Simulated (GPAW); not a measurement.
# WS2 (Tungstenite): convergence and level of theory in optics, part 2 of 2

How far do the settings move the optical read-outs of WS2 (Tungstenite)? The cell comes from an older database entry, whose edges can differ from later determinations, mostly by under a per cent.

GPAW 26.7.0; DFT, RPBE, plane-wave PAW (GPAW data sets), scalar-relativistic, RPA, optical limit.

So far, electronic dielectric constant ε∞, mean over x, y and z (by symmetry where fewer were run): step 4 (dielectric function, RPA) 9.85.

The database entry behind the starting cell differs from later determinations by our own check (an axis about 1.4 % long against later determinations), so it need not match the best structure at ambient conditions.

### 8. Fewer bands

How many empty bands does the window need?

This step: DFT, RPBE, plane-wave PAW (GPAW data sets), scalar-relativistic, RPA, optical limit (GPAW 26.7.0).

df.py reads:

```python
from gpaw.response.df import DielectricFunction

df = DielectricFunction('full.gpw', frequencies={'type': 'nonlinear', 'domega0': 0.03, 'omega2': 8},
                        ecut=30,
                        eta=0.1,
                        nbands=38,
                        txt='df.txt')
for direction in ['x']:
    df.get_dielectric_function(xc='RPA', direction=direction, filename=f'df_{direction}.csv')
```

Launch:

```
$ OMP_NUM_THREADS=1 python df.py
```

Numbers of over 12 decimals in the logs are rounded to 6 here.

Log:

```text
Using integrator: PointIntegrator
NonLinearFrequencyDescriptor(from 0.000 to 83.625 eV, 524 points)
Nonperiodic BCs:  [False False False]
Using integrator: PointIntegrator
NonLinearFrequencyDescriptor(from 0.000 to 83.625 eV, 524 points)
Nonperiodic BCs:  [False False False]

Calculating chi0 body with:
    Ground state adapter containing:
    Number of spins: 1
    Number of kpoints: 864
    Number of irreducible kpoints: 100
    Number of completely occupied states: 26
    Number of partially occupied states: 26

    Linear response parametrization:
    q_c: [0.0, 0.0, 0.0]
[...]
Calculating chi0 optical extensions with:
    Ground state adapter containing:
    Number of spins: 1
    Number of kpoints: 864
    Number of irreducible kpoints: 100
    Number of completely occupied states: 26
    Number of partially occupied states: 26

    Linear response parametrization:
    Number of frequency points: 524
    Planewave cutoff: 30.0
    Number of bands: 38
    Number of planewaves: 53
    Broadening (eta): 0.1
Integrating chi0 head and wings.

Symmetries of q_c:
    Direct symmetries (Uq -> q): 12
    Indirect symmetries (TUq -> q): 0
In total 12 allowed symmetries.

100 groups of equivalent kpoints. 88.425926% reduction.

Integral kind: spectral function wings
```

Wall time 27 s (1 thread of Arm Neoverse V1, shared host); peak memory 0.31 GiB.

Read-outs, printed or worked out from the files:

- electronic dielectric constant ε∞ along x: 11.82
- main peak of Im epsilon, first axis: 3.002 eV

The runs together. Table of Im ε by photon energy; read off at these points:

| photon energy (eV) | base run | fewer bands |
| --- | --- | --- |
| 0.00 | 0 | 0 |
| 0.50 | 0.0980 | 0.0969 |
| 1.00 | 0.253 | 0.250 |
| 1.50 | 0.838 | 0.824 |
| 1.84 | 4.21 | 4.13 |
| 2.00 | 2.61 | 2.57 |
| 2.50 | 12.8 | 12.6 |
| 3.00 | 16.7 | 16.6 |
| 3.50 | 15.1 | 15.2 |
| 4.00 | 11.0 | 11.0 |
| 4.50 | 12.0 | 12.0 |
| 4.65 | 13.8 | 13.7 |
| 5.00 | 11.4 | 11.4 |
| 5.50 | 7.86 | 7.90 |
| 6.00 | 8.94 | 9.04 |
| 6.50 | 7.71 | 7.86 |
| 7.00 | 6.21 | 6.55 |
| 7.50 | 5.95 | 6.25 |
| 8.00 | 3.71 | - |
| 8.50 | 3.87 | - |
| 9.00 | 3.21 | - |
| 9.50 | 3.91 | - |
| 10.00 | 3.17 | - |
| 10.50 | 3.02 | - |
| 11.00 | 3.08 | - |
| 11.50 | 3.34 | - |
| 12.00 | 3.04 | - |
| 12.50 | 2.29 | - |
| 13.00 | 2.14 | - |
| 13.50 | 2.13 | - |
| 14.00 | 1.68 | - |
| 14.50 | 1.85 | - |
| 15.00 | 1.42 | - |
| 15.50 | 1.36 | - |
| 16.00 | 1.21 | - |
| 16.50 | 1.03 | - |
| 17.00 | 0.817 | - |
| 17.50 | 0.772 | - |

ε∞ along x goes from 12.3 to 11.8 and the main peak stays at 3.00 eV, at about the same cost with the bands' step included (this step alone took 27 s, against 56 s). The two runs hold different numbers of directions, so their times don't compare closely.

### 9. Coarser mesh, 6×6×6

The spectrum is a sum over the zone, so the mesh is the first thing to converge.

This step: DFT, RPBE, plane-wave PAW (GPAW data sets), scalar-relativistic, bands at fixed density (GPAW 26.7.0).

nscf.py reads:

```python
from ase.dft.bandgap import bandgap
from gpaw import GPAW, FermiDirac

calc = GPAW('gs.gpw').fixed_density(kpts={'size': (6, 6, 6), 'gamma': True}, nbands=69, convergence={'bands': 63},
                                    occupations=FermiDirac(0.001), txt='nscf.txt')
print('gap (eV)', bandgap(calc, output=None)[0])
print('direct gap (eV)', bandgap(calc, direct=True, output=None)[0])
print('top band over the Fermi level (eV)', min(calc.get_eigenvalues(kpt=k)[62] for k in range(len(calc.get_ibz_k_points()))) - calc.get_fermi_level())
calc.write('full.gpw', mode='all')
```

Launch:

```
$ OMP_NUM_THREADS=1 python nscf.py
```

Log:

```text
Diagonalizing LCAO Hamiltonian
Converting LCAO to pw mode
convergence criteria:
- Maximum integral of absolute [eigenst]ate change: 4e-08 eV^2 / valence electron
maximum number of iterations: 150

SCF iterations
|iter     |      energy | eigst |  dens |
|iter:   1||             | +2.93 |       |
|iter:   2||             | +1.77 |       |
|iter:   3||             | +0.75 |       |
[...]
|iter:  19||             | -7.10 |       |
|iter:  20||             | -7.33 |       |
|iter:  21||             | -7.57c|       |
SCF steps: 21
  __  _  _
 | _ |_)|_||  |
 |__||  | ||/\| - 26.7.0

Versions:
  Python: 3.12.14
  ASE:    3.29.0
  Numpy:  2.5.5
  Scipy:  1.18.1
  Libxc:  7.0.0

Input parameters:
  mode=PW(ecut=450.000000),
  convergence={'bands': 63},
  gpts=array([16, 16, 63]),
  kpts=MonkhorstPack(size=(6, 6, 6), gamma=True),
  maxiter=150,
  nbands=69,
  occupations=Occupations(name='fermi-dirac', width=0.001, fixmagmom=False),
  parallel={},
  xc=XC(name='RPBE')

--- standard output ---
gap (eV) 1.095990
direct gap (eV) 1.740544
top band over the Fermi level (eV) 17.761674
```

Run time: 2.6 min. Hardware: 1 thread; peak memory 0.28 GiB.

Against step 3 (now k-mesh 6×6×6), the gap on the k-mesh stays at 1.10 eV.

### 10. Dielectric function on the coarser mesh, 6×6×6

This step: DFT, RPBE, plane-wave PAW (GPAW data sets), scalar-relativistic, RPA, optical limit (GPAW 26.7.0).

df.py, as its differences from that of step 8:

```diff
@@ -5,3 +5,3 @@
                         eta=0.1,
-                        nbands=38,
+                        nbands=63,
                         txt='df.txt')
```

Launch:

```
$ OMP_NUM_THREADS=1 python df.py
```

Log:

```text
Using integrator: PointIntegrator
NonLinearFrequencyDescriptor(from 0.000 to 97.120 eV, 538 points)
Nonperiodic BCs:  [False False False]
Using integrator: PointIntegrator
NonLinearFrequencyDescriptor(from 0.000 to 97.120 eV, 538 points)
Nonperiodic BCs:  [False False False]

Calculating chi0 body with:
    Ground state adapter containing:
    Number of spins: 1
    Number of kpoints: 216
    Number of irreducible kpoints: 34
    Number of completely occupied states: 26
    Number of partially occupied states: 26

    Linear response parametrization:
    q_c: [0.0, 0.0, 0.0]
[...]
Calculating chi0 optical extensions with:
    Ground state adapter containing:
    Number of spins: 1
    Number of kpoints: 216
    Number of irreducible kpoints: 34
    Number of completely occupied states: 26
    Number of partially occupied states: 26

    Linear response parametrization:
    Number of frequency points: 538
    Planewave cutoff: 30.0
    Number of bands: 63
    Number of planewaves: 53
    Broadening (eta): 0.1
Integrating chi0 head and wings.

Symmetries of q_c:
    Direct symmetries (Uq -> q): 12
    Indirect symmetries (TUq -> q): 0
In total 12 allowed symmetries.

34 groups of equivalent kpoints. 84.259259% reduction.

Integral kind: spectral function wings
```

It took 21 s on 1 thread; peak memory 0.3 GiB.

Read-outs, printed or worked out from the files:

```
electronic dielectric constant ε∞ along x : 13.03
```

The sum runs over mesh points 0.38 Å⁻¹ apart with no interpolation, so peaks are partly noise of the mesh, and static values can be far off.

The Im ε has structure finer than the step of the table below, so its rows give means over 1 eV, whole bins alone (the curve runs from 0 to 17.7 eV). Peaks (eV: height): base run 3.0: 16.7, 4.7: 13.8; dielectric function on the coarser mesh, 6×6×6 1.8: 14.5, 3.1: 17.7, 3.8: 16.7, 4.2: 15.7, 6.0: 12.9, 8.3: 5.68.

The runs together. Im ε against photon energy; means over each step:

```
photon energy (eV)  base run  dielectric function on the coarser mesh, 6×6×6
                 1     0.309                                           0.551
                 2      4.53                                            6.28
                 3      14.9                                            13.8
                 4      12.3                                            13.6
                 5      11.2                                            9.74
                 6      8.26                                            9.19
                 7      6.44                                            6.34
                 8      4.31                                            4.30
                 9      3.71                                            3.58
                10      3.27                                            3.13
                11      3.19                                            3.50
                12      2.82                                            2.45
                13      2.23                                            2.38
                14      1.80                                            1.92
                15      1.50                                            1.44
                16      1.20                                            1.24
                17     0.858                                           0.810
```

ε∞ along x goes from 12.3 to 13.0, in 34 % of the base run's time with the bands' step included (this step alone took 21 s, against 56 s). The two runs hold different numbers of directions, so their times don't compare closely.

### 11. The ladder

Times include the step that made the bands; memory is that of the last step alone.

Times are for 1 thread of Arm Neoverse V1, shared host. Results by setting:

```
no.                                                               run  electronic dielectric constant ε∞ along x     time  memory (GiB)
  1                                          dielectric function, RPA                                      12.32  8.7 min          0.32
  2                                                       ALDA kernel                                      12.76  8.8 min          0.66
  3                                                   tetrahedron sum                                      13.04    9 min          0.32
  4                            bootstrap kernel with scissors of 1 eV                                      10.96  8.7 min          0.32
  5                                                       fewer bands                                      11.82  8.2 min          0.31
  6  dielectric function on the coarser mesh, 6×6×6 (k not converged)                                      13.03    3 min           0.3
```

### 12. Summary of results

* electronic dielectric constant ε∞, mean over x, y and z (by symmetry where fewer were run) (RPA): 9.85
* main peak of Im epsilon, first axis: 3.00 eV

What this shows: ε∞ moves most in “bootstrap kernel with scissors of 1 eV, E ∥ x” (-11 %), “tetrahedron sum, E ∥ x” (+6 %) and “dielectric function on the coarser mesh, 6×6×6, E ∥ x” (+6 %). On the mesh the gap is 1.10 eV and the least direct gap 1.74 eV, so on this mesh the band edges lie at different points. Across the runs of step 11 the electronic dielectric constant ε∞ along x runs from 11.0 (bootstrap kernel with scissors of 1 eV) to 13.0 (tetrahedron sum), while the wall time spans a factor of 3.0. In the base spectrum excitons and phonon-assisted transitions are missing; RPBE gaps are as a rule too small, which pulls the onset down and ε∞ up. Long-range and bootstrap kernels model the attraction of electron and hole only roughly. Spin-orbit coupling is left out although heavy atoms are present. The sum runs over mesh points, so small or evenly spaced maxima can still be ripples of the mesh. The curves end at 18 eV, about where the summed bands run out. In this version of GPAW the matrix elements of the optical limit are incomplete, which can lower ε − 1 by up to a tenth where first-row anions or d states rule, and shift it by more in d metals.

[Machine, clock and banner lines and Python warnings are left out of the logs.]

[Logs are printed without paths, hosts, clocks, repeated set-up lines and the standing remarks that a program may print on its own settings, such as how far it seeks lower states.]

[Hosts, paths, dates, database ids (printed as entryN), source tags and the programs' standing remarks are cut or masked in the printed files.]
